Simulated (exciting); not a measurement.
**Electron–core-hole interaction in the Mg K spectrum of Mg3ZnO4**

Aim: the Mg K absorption edge of Mg3ZnO4 with the electron–hole interaction treated explicitly, and what each term of the kernel does.

Method: X-ray absorption, core-level Bethe-Salpeter equation, exchange and statically screened direct term, Tamm-Dancoff, all-electron LAPW+lo LDA, in exciting sodium.

**1. The structure**

The structure is trigonal, space group R-3m (No. 166). The conventional cell has a = 3.026 Å, b = 3.026 Å, c = 29.568 Å, α = 90.00°, β = 90.00°, γ = 120.00°. Nearest to Zn lie 6 O at 2.16 Å. Nearest to Mg lie 6 O at 2.12 to 2.14 Å. Nearest to Mg lie 6 O at 2.14 Å. Nearest to O lie 6 Mg at 2.14 Å. Nearest to O lie 3 Mg at 2.12 Å and 3 Zn at 2.16 Å. Farther neighbours and most contacts between anions are not listed.

As a file:

```
Zn Mg O
1.0
     1.51280    0.87341    9.85615
    -1.51280    0.87341    9.85615
     0.00000   -1.74683    9.85615
Zn Mg O
1 3 4
Cartesian
  0.0000 0.0000 0.0000
  0.0000 0.0000 7.3856
  0.0000 0.0000 14.7842
  0.0000 0.0000 22.1829
  0.0000 0.0000 3.6982
  0.0000 0.0000 11.1330
  0.0000 0.0000 18.4354
  0.0000 0.0000 25.8703
```

Differences between curves are given as r.m.s. difference over r.m.s. height.

**2. Ground state**

The species files are the program's own, with muffin-tin radii set in the input.

The input, input.xml:

```
<input>
  <title>Mg3ZnO4</title>
  <structure speciespath="." autormt="false" epslat="1.0e-5">
    <crystal>
      <basevect>2.8587722764 1.6505129434 18.6254326339</basevect>
      <basevect>-2.8587722764 1.6505129434 18.6254326339</basevect>
      <basevect>0.0000000000 -3.3010258868 18.6254326339</basevect>
    </crystal>
    <species speciesfile="Zn.xml" rmt="2.300">
      <atom coord="0.0000000000 0.0000000000 0.0000000000"/>
    </species>
    <species speciesfile="Mg.xml" rmt="2.240">
      <atom coord="0.2497780000 0.2497780000 0.2497780000"/>
      <atom coord="0.5000000000 0.5000000000 0.5000000000"/>
      <atom coord="0.7502220000 0.7502220000 0.7502220000"/>
    </species>
    <species speciesfile="O.xml" rmt="1.638">
      <atom coord="0.1250710000 0.1250710000 0.1250710000"/>
      <atom coord="0.3765170000 0.3765170000 0.3765170000"/>
      <atom coord="0.6234830000 0.6234830000 0.6234830000"/>
      <atom coord="0.8749290000 0.8749290000 0.8749290000"/>
    </species>
  </structure>
  <groundstate do="fromscratch" xctype="LDA_PW" ngridk="3 3 3" rgkmax="6.5" gmaxvr="14" nempty="8" swidth="0.001" maxscl="100" epsengy="1e-5"/>
</input>
```

Run with:

```sh
> OMP_NUM_THREADS=1 mpirun -n 4 exciting
```

Numbers of over 12 decimals in the logs are rounded to 6 here.

Output:

```text
EXCITING SODIUM started
********************************************************************************
* Ground-state run starting from atomic densities                              *
********************************************************************************
+ Starting initialization                                                      +
[... lattice and species ...]
 Spin treatment                             :    spin-unpolarised
 Number of Bravais lattice symmetries       :      12
[...]
+ Self-consistent loop stopped                                                 +
 STATE.OUT is written
********************************************************************************
* Groundstate module stopped                                                   *
********************************************************************************
 Total time spent (seconds)                 :       143.80
- CAUTION! Warnings have been written in file WARNING.OUT !                    -
| EXCITING SODIUM stopped                                                      =
[key lines of the parts left out:]
Total energy                               :     -2691.68626495
Fermi energy                               :         0.19589996
```

Elapsed: 2.4 min, on 4 MPI ranks of Intel Xeon at 2.70GHz, shared host.

The warnings file holds hints only, no warning.

The mesh shows a gap of 3.06 eV. Core levels (Dirac, from the valence top):

| atom | level | energy (eV) |
| --- | --- | --- |
| Zn | 2s1/2 | -1149.5 |
| Zn | 2p1/2 | -1012.8 |
| Zn | 2p3/2 | -989.0 |
| Zn | 3s1/2 | -122.4 |
| Mg | 1s1/2 | -1245.9 |
| O | 1s1/2 | -499.6 |

**3. A richer basis for the empty states**

Each species file gets more local orbitals, built from u and its energy derivative at 0.15 Ha and u at 0.9 Ha.

input.xml is that of step 2.

The input, SPECIES.xml, added lines:

```
<lo l="L">  <!-- L = 0, 1, 2 -->
  <wf matchingOrder="0" trialEnergy="0.1500" searchE="false"/>
  <wf matchingOrder="1" trialEnergy="0.1500" searchE="false"/>
  <wf matchingOrder="0" trialEnergy="0.9000" searchE="false"/>
</lo>
```

Run with:

```sh
> OMP_NUM_THREADS=1 mpirun -n 4 exciting
```

Output:

```text
EXCITING SODIUM started
********************************************************************************
* Ground-state run starting from atomic densities                              *
********************************************************************************
+ Starting initialization                                                      +
[... lattice and species ...]
 Spin treatment                             :    spin-unpolarised
 Number of Bravais lattice symmetries       :      12
[...]
+ Self-consistent loop stopped                                                 +
 STATE.OUT is written
********************************************************************************
* Groundstate module stopped                                                   *
********************************************************************************
 Total time spent (seconds)                 :       107.64
- CAUTION! Warnings have been written in file WARNING.OUT !                    -
| EXCITING SODIUM stopped                                                      =
[key lines of the parts left out:]
Total energy                               :     -2691.68941910
Fermi energy                               :         0.19656815
```

It took 1.8 min on 4 MPI ranks.

Against the first ground state the total energy moves by -11 meV an atom and the gap by -0.01 eV.

**4. Screening, kernels and BSE for Mg atom 3**

The absorber has 6 O at 2.14 Å (octahedral, site symmetry -3m).

input.xml, as its differences from that of step 3:

```diff
@@ -23,3 +23,20 @@
   </structure>
-  <groundstate do="fromscratch" xctype="LDA_PW" ngridk="3 3 3" rgkmax="6.5" gmaxvr="14" nempty="8" swidth="0.001" maxscl="100" epsengy="1e-5"/>
+  <groundstate do="skip" xctype="LDA_PW" ngridk="3 3 3" rgkmax="6.5" gmaxvr="14" nempty="8" swidth="0.001" maxscl="100" epsengy="1e-5"/>
+  <xs xstype="BSE" ngridk="3 3 3" ngridq="3 3 3" vkloff="0.097 0.273 0.493" rgkmax="6.5" nempty="32" gqmax="3" lmaxapwwf="5" lmaxemat="2" broad="0.01654" tevout="true">
+    <energywindow intv="45.457 47.074" points="440"/>
+    <screening screentype="full" nempty="55"/>
+    <BSE xas="true" xasspecies="2" xasatom="2" xasedge="K" bsetype="singlet" nstlxas="1 28"/>
+    <qpointset>
+      <qpoint>0 0 0</qpoint>
+    </qpointset>
+    <plan>
+      <doonly task="xsgeneigvec"/>
+      <doonly task="writepmatxs"/>
+      <doonly task="scrgeneigvec"/>
+      <doonly task="scrwritepmat"/>
+      <doonly task="screen"/>
+      <doonly task="scrcoulint"/>
+      <doonly task="exccoulint"/>
+    </plan>
+  </xs>
 </input>
```

The input, input.xml for the last start (plan only):

```
  <plan>
    <doonly task="bse"/>
  </plan>
```

Run with:

```sh
> OMP_NUM_THREADS=1 mpirun -n 4 exciting
> OMP_NUM_THREADS=4 exciting
```

Output:

```text
| EXCITING SODIUM started for task xsgeneigvec ( 301)                          =
One-shot GS runs for BSE calculations
One-shot GS runs for k+qmt/2 grids
Info(xsgeneigvec): Generating eigenvectors for Q-point      1
Info(xsgeneigvec): Generation of eigenvectors finished
| EXCITING SODIUM started for task writepmatxs ( 320)                          =
Info(writepmatxs): Momentum matrix elements finished
| EXCITING SODIUM started for task scrgeneigvec ( 401)                         =
One-shot GS runs for BSE calculations
One-shot GS runs for k+qmt/2 grids
[...]
Info(setup_bse_block): Setting up RR part of hamiltonian
Info(setup_bse_block): Singlet spin state
Info(bse): Diagonalizing RR Hamiltonian (TDA)
Info(bse): Invoking Lapack routine ZHEEVR
      1512 eigen solutions found in the interval:
         i1=       1 i2=    1512
Info(bse): Writing excition energies and oscillator strengths to text file.
Info(makespectrum_dist): Making spectrum using formula for coupling with time reversed AR basis.
Info(makespectrum_dist): Using formalism for vanishing momentum transfer.
Info(writederived): Writing quantities derived from the macroscopic dielectric function.
Info(bselauncher): Spectrum finished for iqmt=  1
Info(bselauncher): All done for BSE type singlet
```

Wall time 24 min (4 MPI ranks).

Wall time by task: xsgeneigvec 21 s, writepmatxs 15 s, scrgeneigvec 20 s, scrwritepmat 12 s, screen 9.5 min, scrcoulint 8 min, exccoulint 5.3 min, bse 5.7 s.

The Mg K spectrum of Mg atom 3 (energy from the Kohn–Sham onset, core level to the lowest empty state found on the meshes used, 1248.94 eV; the ground-state mesh sets it, and the shifted mesh has its lowest transition 0.75 eV above it; Im ε scaled to the maximum of the singlet run; cut below the end of the band set):

| E (eV) | isotropic | ε ⊥ c | ε ∥ c |
| --- | --- | --- | --- |
| -2.5 | 0.03 | 0.03 | 0.03 |
| -2.0 | 0.03 | 0.03 | 0.03 |
| -1.5 | 0.04 | 0.04 | 0.04 |
| -1.0 | 0.05 | 0.05 | 0.05 |
| -0.5 | 0.07 | 0.07 | 0.07 |
| 0.0 | 0.10 | 0.09 | 0.11 |
| 0.5 | 0.15 | 0.15 | 0.15 |
| 1.0 | 0.28 | 0.30 | 0.25 |
| 1.5 | 0.51 | 0.50 | 0.53 |
| 2.0 | 1.03 | 0.96 | 1.16 |
| 2.5 | 1.02 | 1.02 | 1.02 |
| 3.0 | 0.74 | 0.76 | 0.72 |
| 3.5 | 0.65 | 0.67 | 0.62 |
| 4.0 | 0.61 | 0.64 | 0.55 |
| 4.5 | 0.56 | 0.57 | 0.52 |
| 5.0 | 0.51 | 0.51 | 0.50 |
| 5.5 | 0.55 | 0.52 | 0.60 |
| 6.0 | 0.71 | 0.67 | 0.80 |
| 6.5 | 0.85 | 0.86 | 0.82 |
| 7.0 | 0.94 | 0.99 | 0.84 |
| 7.5 | 0.86 | 0.92 | 0.76 |
| 8.0 | 0.75 | 0.81 | 0.63 |
| 8.5 | 0.82 | 0.85 | 0.75 |
| 9.0 | 0.98 | 1.05 | 0.84 |
| 9.5 | 0.98 | 1.03 | 0.89 |
| 10.0 | 0.97 | 0.92 | 1.06 |
| 10.5 | 0.73 | 0.65 | 0.89 |
| 11.0 | 0.46 | 0.38 | 0.60 |
| 11.5 | 0.30 | 0.27 | 0.35 |
| 12.0 | 0.22 | 0.21 | 0.25 |
| 12.5 | 0.22 | 0.21 | 0.23 |
| 13.0 | 0.24 | 0.23 | 0.26 |
| 13.5 | 0.20 | 0.20 | 0.22 |
| 14.0 | 0.16 | 0.17 | 0.14 |
| 14.5 | 0.15 | 0.17 | 0.12 |
| 15.0 | 0.15 | 0.17 | 0.12 |
| 15.5 | 0.16 | 0.17 | 0.12 |
| 16.0 | 0.19 | 0.20 | 0.15 |
| 16.5 | 0.21 | 0.23 | 0.18 |

Maxima (height): 2.2 eV (1.10), 3.7 eV (0.67), 7.2 eV (0.97), 9.8 eV (1.00) and 13.0 eV (0.24).

The Hamiltonian has 1512 rows. The lowest groups of eigenvalues and the brightest ones, on the scale above (the program counts from the shifted mesh's onset, 0.75 eV higher). Core spinors bring spin-forbidden partners, so dark means forbidden by spin or by symmetry, and the shifted mesh splits states that symmetry would keep together:

| energy (eV) | states within 10 meV | relative strength |
| --- | --- | --- |
| -0.458 | 2 | 0.014 |
| 0.080 | 2 | 0.027 |
| 0.476 | 2 | 0.011 |
| 1.081 | 2 | 0.12 |
| 1.155 | 2 | 0.025 |
| 1.193 | 2 | 0.090 |
| 2.016 | 2 | 1.00 |
| 2.035 | 2 | 0.62 |
| 2.209 | 2 | 0.58 |
| 2.564 | 2 | 0.41 |
| 2.731 | 2 | 0.63 |
| 3.675 | 2 | 0.38 |
| 7.373 | 2 | 0.36 |

**5. Screening, kernels and BSE for Mg atom 2**

The absorber has 6 O at 2.12 Å (octahedral, site symmetry 3m). The screening of the first site is kept.

input.xml, as its differences from that of step 4:

```diff
@@ -27,3 +27,3 @@
     <screening screentype="full" nempty="55"/>
-    <BSE xas="true" xasspecies="2" xasatom="2" xasedge="K" bsetype="singlet" nstlxas="1 28"/>
+    <BSE xas="true" xasspecies="2" xasatom="1" xasedge="K" bsetype="singlet" nstlxas="1 28"/>
     <qpointset>
@@ -32,7 +32,3 @@
     <plan>
-      <doonly task="xsgeneigvec"/>
       <doonly task="writepmatxs"/>
-      <doonly task="scrgeneigvec"/>
-      <doonly task="scrwritepmat"/>
-      <doonly task="screen"/>
       <doonly task="scrcoulint"/>
```

The input, input.xml for the last start (plan only):

```
  <plan>
    <doonly task="bse"/>
  </plan>
```

Output:

```text
| EXCITING SODIUM started for task writepmatxs ( 320)                          =
Info(writepmatxs): Momentum matrix elements finished
| EXCITING SODIUM started for task scrcoulint ( 440)                           =
Info(scrcoulintlauncher): Setting up screened Coulomb interaction matrix W.
Info(scrcoulintlauncher): Using momentum transfer vectors from list :   1 to  1
Info(scrcoulintlauncher): Calculating screened Coulomb interaction matrix W
Info(scrcoulintlauncher): Momentum transfer list index: iqmt=  1
[...]
Info(setup_bse_block): Setting up RR part of hamiltonian
Info(setup_bse_block): Singlet spin state
Info(bse): Diagonalizing RR Hamiltonian (TDA)
Info(bse): Invoking Lapack routine ZHEEVR
      1512 eigen solutions found in the interval:
         i1=       1 i2=    1512
Info(bse): Writing excition energies and oscillator strengths to text file.
Info(makespectrum_dist): Making spectrum using formula for coupling with time reversed AR basis.
Info(makespectrum_dist): Using formalism for vanishing momentum transfer.
Info(writederived): Writing quantities derived from the macroscopic dielectric function.
Info(bselauncher): Spectrum finished for iqmt=  1
Info(bselauncher): All done for BSE type singlet
```

It took 15 min on 4 MPI ranks.

The Mg K spectrum of Mg atom 2 (energy from the Kohn–Sham onset, core level to the lowest empty state found on the meshes used, 1248.95 eV; the ground-state mesh sets it, and the shifted mesh has its lowest transition 0.75 eV above it; Im ε scaled to the maximum of the singlet run; cut below the end of the band set):

| E (eV) | isotropic | ε ⊥ c | ε ∥ c |
| --- | --- | --- | --- |
| -3.0 | 0.02 | 0.02 | 0.02 |
| -2.5 | 0.03 | 0.03 | 0.03 |
| -2.0 | 0.03 | 0.03 | 0.03 |
| -1.5 | 0.04 | 0.04 | 0.04 |
| -1.0 | 0.06 | 0.06 | 0.06 |
| -0.5 | 0.08 | 0.08 | 0.08 |
| 0.0 | 0.13 | 0.14 | 0.12 |
| 0.5 | 0.23 | 0.24 | 0.21 |
| 1.0 | 0.33 | 0.32 | 0.34 |
| 1.5 | 0.53 | 0.50 | 0.59 |
| 2.0 | 0.66 | 0.63 | 0.72 |
| 2.5 | 0.72 | 0.74 | 0.68 |
| 3.0 | 0.65 | 0.67 | 0.62 |
| 3.5 | 0.61 | 0.62 | 0.60 |
| 4.0 | 0.65 | 0.64 | 0.68 |
| 4.5 | 0.62 | 0.63 | 0.58 |
| 5.0 | 0.66 | 0.64 | 0.69 |
| 5.5 | 0.78 | 0.76 | 0.80 |
| 6.0 | 0.86 | 0.88 | 0.82 |
| 6.5 | 0.83 | 0.81 | 0.85 |
| 7.0 | 0.87 | 0.86 | 0.90 |
| 7.5 | 0.88 | 0.88 | 0.88 |
| 8.0 | 0.86 | 0.85 | 0.87 |
| 8.5 | 0.85 | 0.82 | 0.90 |
| 9.0 | 0.97 | 0.96 | 1.00 |
| 9.5 | 0.93 | 0.95 | 0.89 |
| 10.0 | 0.75 | 0.73 | 0.78 |
| 10.5 | 0.65 | 0.70 | 0.55 |
| 11.0 | 0.51 | 0.56 | 0.39 |
| 11.5 | 0.36 | 0.40 | 0.29 |
| 12.0 | 0.27 | 0.30 | 0.22 |
| 12.5 | 0.23 | 0.25 | 0.18 |
| 13.0 | 0.23 | 0.24 | 0.20 |
| 13.5 | 0.22 | 0.23 | 0.20 |
| 14.0 | 0.19 | 0.20 | 0.18 |
| 14.5 | 0.19 | 0.19 | 0.18 |
| 15.0 | 0.18 | 0.19 | 0.16 |
| 15.5 | 0.19 | 0.21 | 0.14 |
| 16.0 | 0.22 | 0.25 | 0.15 |

Maxima (height): 2.3 eV (0.74), 3.9 eV (0.65), 6.0 eV (0.86), 7.3 eV (0.90) and 9.2 eV (1.00).

The Hamiltonian has 1512 rows. The lowest groups of eigenvalues and the brightest ones, on the scale above (the program counts from the shifted mesh's onset, 0.75 eV higher). Core spinors bring spin-forbidden partners, so dark means forbidden by spin or by symmetry, and the shifted mesh splits states that symmetry would keep together:

| energy (eV) | states within 10 meV | relative strength |
| --- | --- | --- |
| -0.868 | 2 | 0.072 |
| 0.261 | 2 | 0.18 |
| 0.451 | 2 | 0.13 |
| 0.560 | 2 | 0.29 |
| 0.904 | 2 | 0.22 |
| 1.089 | 2 | 0.054 |
| 1.343 | 2 | 0.67 |
| 1.927 | 2 | 0.67 |
| 2.230 | 2 | 1.00 |
| 2.307 | 2 | 0.81 |
| 3.014 | 2 | 0.64 |
| 8.932 | 2 | 0.62 |
| 9.387 | 2 | 0.56 |

**6. Independent particles**

input.xml, as its differences from that of step 5:

```diff
@@ -27,3 +27,3 @@
     <screening screentype="full" nempty="55"/>
-    <BSE xas="true" xasspecies="2" xasatom="1" xasedge="K" bsetype="singlet" nstlxas="1 28"/>
+    <BSE xas="true" xasspecies="2" xasatom="1" xasedge="K" bsetype="IP" nstlxas="1 28"/>
     <qpointset>
@@ -32,5 +32,3 @@
     <plan>
-      <doonly task="writepmatxs"/>
-      <doonly task="scrcoulint"/>
-      <doonly task="exccoulint"/>
+      <doonly task="bse"/>
     </plan>
```

Run with:

```sh
> OMP_NUM_THREADS=4 exciting
```

Output:

```text
| EXCITING SODIUM started for task bse ( 445)                                  =
Info(bselauncher): Init time:    2.076780
Info(bselauncher): Setting up and diagonalizing BSE Hamiltonian.
Info(bselauncher): Using momentum transfer vectors from list :   1 to  1
Info(bselauncher): Distributing qmt-points over   1 processes.
Info(bselauncher): BSE type: IP
Info(bselauncher): Momentum transfer list index: iqmt=  1
Info(bselauncher): Momentum transfer: vqmtl=   0.000   0.000   0.000
Info(bse): Inspecting occupations...
Info(setranges_modxs): Number of non-reduced k-points:       27
[...]
highest unoccupied state:  64
  Opening gap with a scissor of:      0.000/H      0.000/eV
Info(select_transitions): Number of participating transitions:    1512
Info(bse): Selecting transitions...
Info(bse):bsegap (eV):  1249.708492
Info(bse): IP requested, nothing much to do
Info(bse): Writing excition energies and oscillator strengths to text file.
Info(makespectrum_dist): Making spectrum using formula for coupling with time reversed AR basis.
Info(makespectrum_dist): Using formalism for vanishing momentum transfer.
Info(writederived): Writing quantities derived from the macroscopic dielectric function.
Info(bselauncher): Spectrum finished for iqmt=  1
Info(bselauncher): All done for BSE type IP
```

Wall time 4.5 s (4 threads).

Maxima (height): 5.9 eV (0.24), 9.6 eV (0.48) and 13.1 eV (1.42). Against the singlet run the r.m.s. difference is 95 %. Moving the earlier curve by +5.7 eV leaves 35 %. The highest maximum lies at 13.1 eV (1.42), against 9.2 eV (1.00).

**7. Exchange alone**

input.xml, as its differences from that of step 6:

```diff
@@ -27,3 +27,3 @@
     <screening screentype="full" nempty="55"/>
-    <BSE xas="true" xasspecies="2" xasatom="1" xasedge="K" bsetype="IP" nstlxas="1 28"/>
+    <BSE xas="true" xasspecies="2" xasatom="1" xasedge="K" bsetype="RPA" nstlxas="1 28"/>
     <qpointset>
```

Run with:

```sh
> OMP_NUM_THREADS=4 exciting
```

Output:

```text
| EXCITING SODIUM started for task bse ( 445)                                  =
Info(bselauncher): Init time:    2.181000
Info(bselauncher): Setting up and diagonalizing BSE Hamiltonian.
Info(bselauncher): Using momentum transfer vectors from list :   1 to  1
Info(bselauncher): Distributing qmt-points over   1 processes.
Info(bselauncher): BSE type: RPA
Info(bselauncher): Momentum transfer list index: iqmt=  1
Info(bselauncher): Momentum transfer: vqmtl=   0.000   0.000   0.000
Info(bse): Inspecting occupations...
Info(setranges_modxs): Number of non-reduced k-points:       27
[...]
Info(setup_bse_block): Setting up RR part of hamiltonian
Info(setup_bse_block): Using RPA approximation
Info(bse): Diagonalizing RR Hamiltonian (TDA)
Info(bse): Invoking Lapack routine ZHEEVR
      1512 eigen solutions found in the interval:
         i1=       1 i2=    1512
Info(bse): Writing excition energies and oscillator strengths to text file.
Info(makespectrum_dist): Making spectrum using formula for coupling with time reversed AR basis.
Info(makespectrum_dist): Using formalism for vanishing momentum transfer.
Info(writederived): Writing quantities derived from the macroscopic dielectric function.
Info(bselauncher): Spectrum finished for iqmt=  1
Info(bselauncher): All done for BSE type RPA
```

It took 9 s on 4 threads.

Maxima (height): 5.9 eV (0.24), 9.6 eV (0.48) and 13.1 eV (1.42). The spectrum is that of the independent-particle run within 1 %.

(Continued in part 2 of 2.)

[Banner, clock and machine lines of the logs are left out without a mark of their own.]

[Logs are printed without paths, hosts, clocks, repeated set-up lines and the standing remarks that a program may print on its own settings, such as how far it seeks lower states.]

[Hosts, paths, dates, database ids (printed as entryN), source tags and the programs' standing remarks are cut or masked in the printed files.]
